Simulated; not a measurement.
# Polarisability and absorbance of two-dimensional VOF3 (model structure), part 2 of 2

Aim: how much light one layer of VOF3 (model structure) absorbs, and at which energies. The cell was made here by substitution or stacking, whether or not such a phase is known.

DFT, PBE+U, plane-wave PAW, default files, scalar-relativistic, independent-particle optical response without local fields.

So far: The structure; Relaxation.

### Step 3. Ground state and bands

First the ground state: is it a metal or has it a gap?

This step: DFT, PBE+U, plane-wave PAW, default files, scalar-relativistic, ground state.

The cell differs from the one that the last finished run ended in (c 31.129 → 18.530 Å).

input.yaml reads:

```yaml
crystal:
  lattice:
    - [3.8827555032, 0.0, 0.0]
    - [3.8827555032, 3.6078637847, 0.0]
    - [0.0, 0.0, 18.53]
  atoms:
    - { symbol: V, position: [0.0, 0.0, 0.5], spin: 2.0 }
    - { symbol: F, position: [0.0, 0.0, 0.5951994324] }
    - { symbol: F, position: [0.5, 0.0, 0.5] }
    - { symbol: F, position: [0.0, 0.0, 0.4048005676] }
    - { symbol: O, position: [0.5, 0.5, 0.5] }
magnetization:
  spin_polarized: true
kpoints:
  mp_grid: { grid: [10, 10, 1] }
  band_path:
    path:
      - [0.0, 0.0, 0.0]
      - [0.0, 0.5, 0.0]
      - [-0.5, 0.0, 0.0]
      - [-0.5, -0.5, 0.0]
      - [0.0, 0.0, 0.0]
      - [-0.5, 0.0, 0.0]
    npoints: 12
scf:
  occupations: { method: fermi_dirac, width: 0.05 }
  n_extra_bands: 10
hamiltonian:
  xc: pbe
  pseudopotentials: { kind: paw }
  hubbard: [{ species: V, l: d, u_eff: 3.25 }]
output:
  forces: true
  stress: true
  populations: true
  write_bands: true
  write_density: true
  write_potential: true
  elf: true
  volumetric_format: npy
```

Run with:

```console
> dft run input.yaml --threads 4 --pin off --max-ram 8192MiB --backend cpu --events-out ev --progress --plain --runs-dir out
```

Numbers of over 12 decimals in the logs are rounded to 6 here.

Log:

```text
[...]
Crystal: 5 atoms, lattice volume = 259.577 Å³
Basis set: ecut = 420 eV, 5061 PW (Γ), exchange–correlation on 54×72×250 points (8 copies of the dense FFT grid, shifted against one another)
Bands: 30, of which v1, the nominal top of the filled ones, is band 20 counted from 1 (19 counted from 0)
Symmetry: 8 space group operations
[...]
k-points: 36 of 100
[...]
Starting moments: Σ|m| = 2 μB on 1 of 5 sites
[...]
SCF iter   1: F=—  HF=-5909.544646 eV  |F-HF|=—  |Δ(HF+E_count)|=         —  Δρ=8.09e-2 (↑8.09e-2 ↓4.52e-2)  dr2=3.38e1  dr2_m=2.86e0  M=0.000 μB ∫|m|=0.462 μB  β_m=0.30  ethr=3.10e-3  ⟨swp⟩=6.0  Hψ=9270  notcnv=0  defer=7
[...]
SCF iter  24: F=-5903.207880 eV  HF=-5903.207880 eV  |F-HF|=3.37e-11  |Δ(HF+E_count)|=  2.86e-10  Δρ=1.37e-7 (↑1.12e-7 ↓1.37e-7)  dr2=6.14e-11  dr2_m=1.96e-11  M=0.000 μB ∫|m|=0.000 μB  ethr=1.00e-12  ⟨swp⟩=5.3  Hψ=9995  notcnv=0
SCF 1 converged in 24 iterations: F = -5903.207880 eV  dr2 = 6.14e-11
[...]
WARN: The output density's exchange-correlation potential varies sharply where the density is thin. Do not read a vacuum level from v_tot or v_xc, or from such a field of the output density. On a cell that repeats whose density bears no net charge and no dipole along the vacuum's axis use v_es (v_loc + v_h of the components); under efield.dipole_correction with no amplitude use v_es + v_field, which holds any externa [...]
NSCF: frozen V_eff on 61 k-points
SCF converged after 24 iterations
Magnetization: 0.0000 μB (20.0000 up, 20.0000 down)
Absolute magnetization: 0.0000 μB (∫|ρ↑−ρ↓|, with the PAW one-centre terms)
[...]
Per-site moments (μB) at R_I (Å): [(-1.4697807332805597e-6, 0.727669), (5.441834883871027e-8, 0.727669), (2.4253348763821755e-7, 0.800818), (5.441834887830179e-8, 0.727669), (1.583103528685652e-6, 0.744122)]
Free energy (F): -5903.207880 eV
[...]
Internal energy: -5903.207849 eV  (E = F + TS)
E sigma→0 (E₀):  -5903.207865 eV
Entropy (-TS):   -0.000031 eV (-0.006 meV/atom)
Fermi energy:    -6.163617 eV
[...]
--- Forces (eV/Å), atoms counted from 1 ---
  atom   1  V      0.00000000     0.00000000     0.00000000
  atom   2  F      0.00000000     0.00000000     0.00118319
  atom   3  F      0.00000000     0.00000000     0.00000000
  atom   4  F      0.00000000     0.00000000    -0.00118319
  atom   5  O      0.00000000     0.00000000     0.00000000
  max |Σ_I F_I| component: 2.17e-19 eV/Å
--- Stress (GPa, compression-positive) ---
       -0.005961       0.000000       0.000000
        0.000000      -0.012176       0.000000
        0.000000       0.000000       0.001162
  P = ⅓ Tr σ = -0.0057 GPa (-0.057 kbar)
--- Band table (eV; the first three rows and the last of 72) ---
  k-point 0 ↑: bands = [... 16 lower, -8.2666, -7.3045, -7.1643, -7.1267, -5.8310, -4.4906, -4.4627, -4.3699, ... 6 higher]
  k-point 1 ↑: bands = [... 16 lower, -8.2672, -7.6705, -7.5254, -7.0113, -5.4164, -4.4612, -4.3863, -4.1439, ... 6 higher]
  k-point 2 ↑: bands = [... 16 lower, -8.2969, -8.1020, -8.0790, -6.8207, -4.6940, -4.4575, -4.0822, -3.8531, ... 6 higher]
  k-point 35 ↓: bands = [... 16 lower, -8.0551, -7.5728, -7.3966, -7.1140, -4.9161, -4.4845, -4.1321, -2.7734, ... 6 higher]
Occupation matrices written to <dir>
--- Löwdin populations: 5 sites ---
  site symbol       q [e]    m [muB]
     0      V     11.3204    -0.0000
     1      F      7.3262     0.0000
     2      F      7.4305     0.0000
     3      F      7.3262     0.0000
     4      O      6.4824     0.0000
  spilling = 0.002860 (of n_electrons = 40.000000)
```

Wall time 15 s (4 threads of Intel Xeon Platinum 8559C (Emerald Rapids), shared host); peak memory 1.1 GiB; 56 s of CPU time.

The column dr2 measures how far the density is from self-consistency, as an energy; F and HF (Harris–Foulkes) agree once it is small.

This step gave:

```
free energy         : -5903.2079 eV
Fermi energy        : -6.164 eV
gap by band count   : 0.8304 eV
electrons           : 40
symmetry operations : 8
gap on the path     : 0.8304 eV
```

There is a gap, 0.83 eV on the path, so no carriers' term is needed.

Both spins together. The electronic bands at the labelled points (eV, zero at the Fermi level; v1 is the highest filled band, c1 the lowest empty one):

```csv
point,v4,v3,v2,v1,c1,c2,c3,c4
Γ,-1.00,-1.00,-0.96,-0.96,0.33,0.33,1.67,1.67
halfway,-2.04,-2.04,-0.59,-0.59,1.71,1.71,1.82,1.82
X,-2.06,-2.06,-0.51,-0.51,1.72,1.72,2.56,2.56
halfway,-1.78,-1.78,-0.50,-0.50,1.87,1.87,2.79,2.79
S,-1.22,-1.22,-0.50,-0.50,2.06,2.06,2.80,2.80
halfway,-1.24,-1.24,-0.58,-0.58,1.99,1.99,2.05,2.05
Y,-1.23,-1.23,-0.95,-0.95,1.25,1.25,1.68,1.68
halfway,-1.21,-1.21,-0.96,-0.96,0.83,0.83,1.68,1.68
Γ,-1.00,-1.00,-0.96,-0.96,0.33,0.33,1.67,1.67
halfway,-1.57,-1.57,-0.59,-0.59,1.86,1.86,1.87,1.87
S,-1.22,-1.22,-0.50,-0.50,2.06,2.06,2.80,2.80
```

Electrostatic potential energy in the ca plane at fractional y = 0.000, with atoms of V and F within 0.2 Å of it. With pseudopotentials it is smooth inside the atoms' cores, unlike the true potential.

Values in eV, 5 rows by 16 columns, each cell a mean:
```
  3   3   3   3   3   2 -22 -25 -29 -23   0   3   3   3   3   3
  3   3   3   3   3   3   1  -9 -14   1   3   3   3   3   3   3
  3   3   3   3   3   3   2 -18 -25   2   3   3   3   3   3   3
  3   3   3   3   3   3   1  -9 -13   0   3   3   3   3   3   3
  3   3   3   3   3   2 -32 -29 -32 -32  -2   3   3   3   3   3
```
Atoms in or near the plane, at fractional coordinates: V at (0.50, 0.00), F at (0.60, 0.00), F at (0.50, 0.50), F at (0.40, 0.00).

ELF in the ca plane at fractional y = 0.000, with atoms of V and F within 0.2 Å of it. It is the smooth field of the valence electrons, not physical close to the nuclei.

Ten even steps from '0' (0.00) to '9' (0.80), each cell a mean:
```
00000000000000159987389649897300000000000000
00000000000000036885134227885100000000000000
00000000000000012321256411331000000000000000
00000000000000000002898940000000000000000000
00000000000000000003987960000000000000000000
00000000000000000101699830010000000000000000
00000000000000024652123214653100000000000000
00000000000000148996267439996200000000000000
00000000000000159877498758798300000000000000
```
Atoms in or near the plane, at fractional coordinates: V at (0.50, 0.00), F at (0.60, 0.00), F at (0.50, 0.50), F at (0.40, 0.00).

### Step 4. Spectrum

The spectrum is a sum over vertical transitions between filled and empty bands at the fixed density, so many empty bands are needed.

This step: DFT, PBE+U, plane-wave PAW, default files, scalar-relativistic, independent-particle optical response without local fields.

input.yaml reads:

```yaml
crystal:
  lattice:
    - [3.8827555032, 0.0, 0.0]
    - [3.8827555032, 3.6078637847, 0.0]
    - [0.0, 0.0, 18.53]
  atoms:
    - { symbol: V, position: [0.0, 0.0, 0.5] }
    - { symbol: F, position: [0.0, 0.0, 0.5951994324] }
    - { symbol: F, position: [0.5, 0.0, 0.5] }
    - { symbol: F, position: [0.0, 0.0, 0.4048005676] }
    - { symbol: O, position: [0.5, 0.5, 0.5] }
kpoints:
  mp_grid: { grid: [10, 10, 1] }
scf:
  occupations: { method: gaussian, width: 0.02 }
hamiltonian:
  xc: pbe
  pseudopotentials: { kind: paw }
  hubbard: [{ species: V, l: d, u_eff: 3.25 }]
output:
  optics:
    e_range: [0, 20]
    de: 0.05
    sigma: 0.15
    nscf_kmesh: { grid: [14, 14, 1] }
    bands: { spectra_wanted_up_to: 20 }
```

Log:

```text
[...]
Crystal: 5 atoms, lattice volume = 259.577 Å³
Basis set: ecut = 420 eV, 5061 PW (Γ)
Bands: 25, of which v1, the nominal top of the filled ones, is band 20 counted from 1 (19 counted from 0)
Symmetry: 8 space group operations
[...]
k-points: 36 of 100
[...]
SCF iter   1: F=—  HF=-5910.779922 eV  |F-HF|=—  |Δ(HF+E_count)|=         —  Δρ=1.12e-1  dr2=3.45e1  ethr=3.10e-3  ⟨swp⟩=5.8  Hψ=3823  notcnv=0
[...]
SCF iter  16: F=-5903.208011 eV  HF=-5903.208011 eV  |F-HF|=1.46e-11  |Δ(HF+E_count)|=  2.16e-10  Δρ=7.22e-8  dr2=8.30e-12  ethr=1.00e-12  ⟨swp⟩=8.7  Hψ=2855  notcnv=0
SCF 1 converged in 16 iterations: F = -5903.208011 eV  dr2 = 8.30e-12
[...]
output.optics: what the bands over the 79 summed would add to eps1, eps2 and the energy-loss function is held between a lower and an upper bound (8 Lanczos steps). eps1, eps2 and their loss function (loss_summed_bands) are given on every row as the summed bands alone make them. Along an axis, on a row where the two bounds hold the loss function to about 1 % of the greater of itself and 0.5 % of |1/eps|, its cell (loss_completed) is given, with the completed eps1 and eps2 that it is formed of (a cell that is left empty reads nan in the table and null in the record). The two bounds hold it so along every axis on all 401 rows up to 20.000 eV. [rest of the remark cut]
SCF converged after 16 iterations
Free energy (F): -5903.208011 eV
[...]
Internal energy: -5903.208011 eV  (E = F + TS)
E sigma→0 (E₀):  -5903.208011 eV
Fermi energy:    -6.246161 eV
[...]
--- Band table (eV; the first three rows and the last of 36) ---
  k-point 0: bands = [... 16 lower, -8.2666, -7.3045, -7.1643, -7.1267, -5.8310, -4.4905, -4.4625, -4.3700, ... 1 higher]
  k-point 1: bands = [... 16 lower, -8.2673, -7.6705, -7.5254, -7.0113, -5.4164, -4.4611, -4.3862, -4.1439, ... 1 higher]
  k-point 2: bands = [... 16 lower, -8.2969, -8.1020, -8.0790, -6.8207, -4.6940, -4.4573, -4.0821, -3.8531, ... 1 higher]
  k-point 35: bands = [... 16 lower, -8.0551, -7.5728, -7.3966, -7.1140, -4.9162, -4.4843, -4.1320, -2.7735, ... 1 higher]
Occupation matrices written to <dir>
```

Wall time 33 s (4 threads); peak memory 1.9 GiB; 2.1 min of CPU time.

Read-outs, printed or worked out from the files:

```
static polarisability along x                         : 0.9216 Å
onset (0.5 % absorbance, or the direct gap if higher) : 2.506 eV
strongest absorbance peak                             : 7.471 eV
peak absorbance                                       : 10.04 %
least direct gap on the mesh                          : 1.296 eV
bands summed                                          : 79
spectra valid up to                                   : 26.14 eV
program's estimate of the k-sum error in Im epsilon   : 0.09 %
electrons in the f-sum                                : 16.46
```

The absorbance of the free sheet has structure finer than the step of the table below, so its rows give means over 0.5 eV, whole bins alone (the curve runs from 0 to 20 eV). Peaks (eV: height): E ∥ x 4.05: 5.42, 7.45: 9.97, 18.90: 8.07; E ∥ y 2.65: 20.3, 4.60: 5.46, 6.10: 5.11.

Table of absorbance of the free sheet by photon energy; means over each step:

```csv
photon energy (eV),E ∥ x (%),E ∥ y (%)
0.5,0,0
1.0,3.0e-4,0.109
1.5,0.0996,3.26
2.0,0.227,3.75
2.5,0.562,11.8
3.0,1.10,8.48
3.5,0.891,3.38
4.0,3.78,2.62
4.5,2.75,4.51
5.0,1.64,2.90
5.5,1.25,4.18
6.0,0.562,4.68
6.5,0.377,3.47
7.0,2.66,2.68
7.5,8.03,1.85
8.0,4.21,1.83
8.5,2.62,1.46
9.0,1.85,1.58
9.5,1.56,1.54
10.0,1.83,1.38
10.5,1.59,1.23
11.0,1.57,1.10
11.5,1.90,1.26
12.0,1.63,1.19
12.5,1.67,1.14
13.0,1.78,1.40
13.5,1.98,1.59
14.0,1.95,1.83
14.5,2.01,1.91
15.0,2.56,2.38
15.5,3.00,2.80
16.0,3.45,3.12
16.5,3.49,2.58
17.0,4.07,2.86
17.5,4.02,3.37
18.0,3.94,2.87
18.5,5.31,2.73
19.0,6.83,3.08
19.5,4.55,3.64
```

The Im polarisability per area has structure finer than the step of the table below, so its rows give means over 0.5 eV, whole bins alone (the curve runs from 0 to 20 eV). Peaks (eV: height): E ∥ x 2.90: 0.648, 4.00: 2.23, 7.45: 2.34, 18.90: 0.731; E ∥ y 2.65: 15.4.

Im polarisability per area against photon energy; means over each step:

```
photon energy (eV)  E ∥ x (Å)  E ∥ y (Å)
               0.5          0          0
               1.0     3.9e-4      0.142
               1.5     0.0989       3.48
               2.0      0.178       3.07
               2.5      0.349       8.67
               3.0      0.586       5.07
               3.5      0.404       1.59
               4.0       1.54       1.06
               4.5      0.986       1.64
               5.0      0.527      0.947
               5.5      0.363       1.25
               6.0      0.149       1.29
               6.5     0.0915      0.872
               7.0      0.612      0.620
               7.5       1.84      0.397
               8.0      0.868      0.366
               8.5      0.498      0.273
               9.0      0.330      0.280
               9.5      0.262      0.258
              10.0      0.293      0.220
              10.5      0.241      0.186
              11.0      0.228      0.159
              11.5      0.265      0.174
              12.0      0.217      0.157
              12.5      0.213      0.144
              13.0      0.219      0.172
              13.5      0.235      0.188
              14.0      0.223      0.209
              14.5      0.222      0.211
              15.0      0.275      0.256
              15.5      0.314      0.292
              16.0      0.351      0.316
              16.5      0.345      0.252
              17.0      0.392      0.272
              17.5      0.377      0.313
              18.0      0.358      0.258
              18.5      0.477      0.239
              19.0      0.608      0.262
              19.5      0.384      0.304
```

The Re polarisability per area by photon energy:

```csv
photon energy (eV),E ∥ x (Å),E ∥ y (Å)
0.0,0.922,3.81
0.5,0.935,4.02
1.0,0.983,5.01
1.5,1.12,5.24
2.0,1.10,3.76
2.5,1.24,9.34
3.0,0.964,-4.08
3.5,1.08,-2.08
4.0,1.17,-0.697
4.5,0.375,-0.122
5.0,0.0799,-0.753
5.5,0.136,-0.179
6.0,0.376,-0.426
6.5,0.698,-0.728
7.0,1.29,-0.692
7.5,0.243,-0.546
8.0,-0.385,-0.341
8.5,-0.233,-0.343
9.0,-0.118,-0.226
9.5,-0.00229,-0.198
10.0,0.0631,-0.167
10.5,0.0667,-0.126
11.0,0.149,-0.0650
11.5,0.125,-0.0225
12.0,0.144,0.00383
12.5,0.169,0.0491
13.0,0.221,0.102
13.5,0.196,0.0994
14.0,0.224,0.120
14.5,0.267,0.148
15.0,0.320,0.163
15.5,0.277,0.149
16.0,0.242,0.0675
16.5,0.263,0.102
17.0,0.264,0.132
17.5,0.148,0.0786
18.0,0.253,0.0810
18.5,0.301,0.0846
19.0,-0.0270,0.166
19.5,0.0345,0.162
20.0,0.0684,0.109
```

### Step 5. Summary of results

* gap on the path: 0.830 eV
* static polarisability along x: 0.922 Å
* onset (0.5 % absorbance, or the direct gap if higher): 2.51 eV
* strongest absorbance peak: 7.47 eV
* peak absorbance: 10.0 %

What this shows: At this level (PBE+U, independent particles) the VOF3 sheet has a static in-plane polarisability of 0.92 Å and absorbs 0.3 % of green light at normal incidence (E ∥ x). The absorbance passes 0.5 % only at 2.51 eV, 1.21 eV above the least direct gap: the lowest transitions are weak or forbidden for this polarisation, or few states take part. In the base run the highest peak of the absorbance is 10.0 % of normally incident light, at 7.47 eV (E ∥ x, up to 20 eV). Excitons and phonon-assisted transitions are missing, and so are local fields. In the base run ε includes the program's bounded estimate of what the bands above those summed add. The run has no spin polarisation. A start with parallel moments lost them; other magnetic orders weren't tried. In the base run the cell is 18.5 Å high, and the in-plane polarisability is (ε − 1) times that height over 4π; a run in another cell uses its own height.

[Logs are printed without paths, hosts, clocks, repeated set-up lines and the standing remarks that a program may print on its own settings, such as how far it seeks lower states.]

[Hosts, paths, dates, database ids (printed as entryN), source tags and the programs' standing remarks are cut or masked in the printed files.]
